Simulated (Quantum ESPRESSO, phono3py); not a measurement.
Consider KI, space group Fm-3m.

It takes space group Fm-3m (No. 225, cubic). Conventional cell: a = 7.085 Å, b = 7.085 Å, c = 7.085 Å, α = 90.00°, β = 90.00°, γ = 90.00°. K has 6 I at 3.54 Å nearest. Nearest to I lie 6 K at 3.54 Å. Farther neighbours and most contacts between anions are not listed.

```xyz
2
Lattice="0.0000 3.5424 3.5424 3.5424 0.0000 3.5424 3.5424 3.5424 0.0000" Properties=species:S:1:pos:R:3 pbc="T T T"
K     0.0000    0.0000    0.0000
I     3.5424    3.5424    3.5424
```

Computed with Quantum ESPRESSO 7.5: DFT PBE, scalar-relativistic, plane waves, GBRV ultrasoft pseudopotentials. Settings: cutoff 40 Ry, 8×8×8 k-mesh, fixed occupations, response threshold 1.00e-18, field response on, q point (0, 0, 0).

No LO-TO term.

Q: What does the calculation give for the vibrational modes at Γ?

2 atoms give 6 modes, of which three are translations at zero and 3 are optical. In the optical mode the centre of mass rests, so K takes the share M(I)/(M(K) + M(I)) = 76 % of the kinetic energy. The highest mode in this list at Γ lies at 97.4 cm⁻¹.

No LO-TO term. The modes at Γ (shares of kinetic energy by element, %):

| mode | frequency (cm⁻¹) | symmetry | K % | I % |
| --- | --- | --- | --- | --- |
| 1 | 1.1 | T_1u G_15 G_4- I | 24 | 76 |
| 2 | 1.1 | T_1u G_15 G_4- I | 24 | 76 |
| 3 | 1.1 | T_1u G_15 G_4- I | 24 | 76 |
| 4 | 97.4 | T_1u G_15 G_4- I | 76 | 24 |
| 5 | 97.4 | T_1u G_15 G_4- I | 76 | 24 |
| 6 | 97.4 | T_1u G_15 G_4- I | 76 | 24 |

Displacements in mode 6 (97.4 cm⁻¹), the largest set to 1:
```
K1   0.32  0.96  1.00
I2  -0.10 -0.30 -0.31
```

Wall times in the study that this comes from, which may hold more runs than are used here (PBE, KI), on shared hosts:

| program | run | atoms | k-mesh | cutoff | supercell | third-order supercell | dense mesh | hardware | runs | wall time |
| --- | --- | --- | --- | --- | --- | --- | --- | --- | --- | --- |
| Quantum ESPRESSO's pw.x | SCF | 2 | 4×4×4 to 8×8×8 | 40 Ry | – | – | – | 8 MPI ranks of Arm Neoverse V1 | 2 | 3.1 to 8.1 s each |
| Quantum ESPRESSO's pw.x | cell relaxation | 2 | 6×6×6 | 40 Ry | – | – | – | 8 MPI ranks of Arm Neoverse V1 | 1 | 24 s |
| Quantum ESPRESSO's ph.x | phonons by linear response | 2 | 8×8×8 | 40 Ry | – | – | – | 8 MPI ranks of Arm Neoverse V1 | 1 | 99 s |
| Quantum ESPRESSO's pw.x | SCF | 16 in the unit cell | 2×2×2 | 40 Ry | 2×2×2 | – | – | 4 MPI ranks of Arm Neoverse V1 | 1 | 4.7 min |
| Quantum ESPRESSO's pw.x | SCF | 16 in the unit cell | 2×2×2 | 40 Ry | 2×2×2 | – | – | 2 MPI ranks of Arm Neoverse V1 | 2 | 7.4 to 8.8 min each |
| phono3py | three-phonon scattering from given force constants (altered settings) | 2 in the unit cell | – | – | 2×2×2 | 2×2×2 | various | 8 threads of Arm Neoverse V1 | 21 | 0.53 to 90 s each |

Each time is that of one step. Some steps read the files of earlier runs, which need not all be listed here.

[Logs are printed without paths, hosts, clocks, repeated set-up lines and the standing remarks that a program may print on its own settings, such as how far it seeks lower states.]

[Hosts, paths, dates, database ids (printed as entryN), source tags and the programs' standing remarks are cut or masked in the printed files.]

[A step with changed settings may run another functional than the one named; its input shows which.]
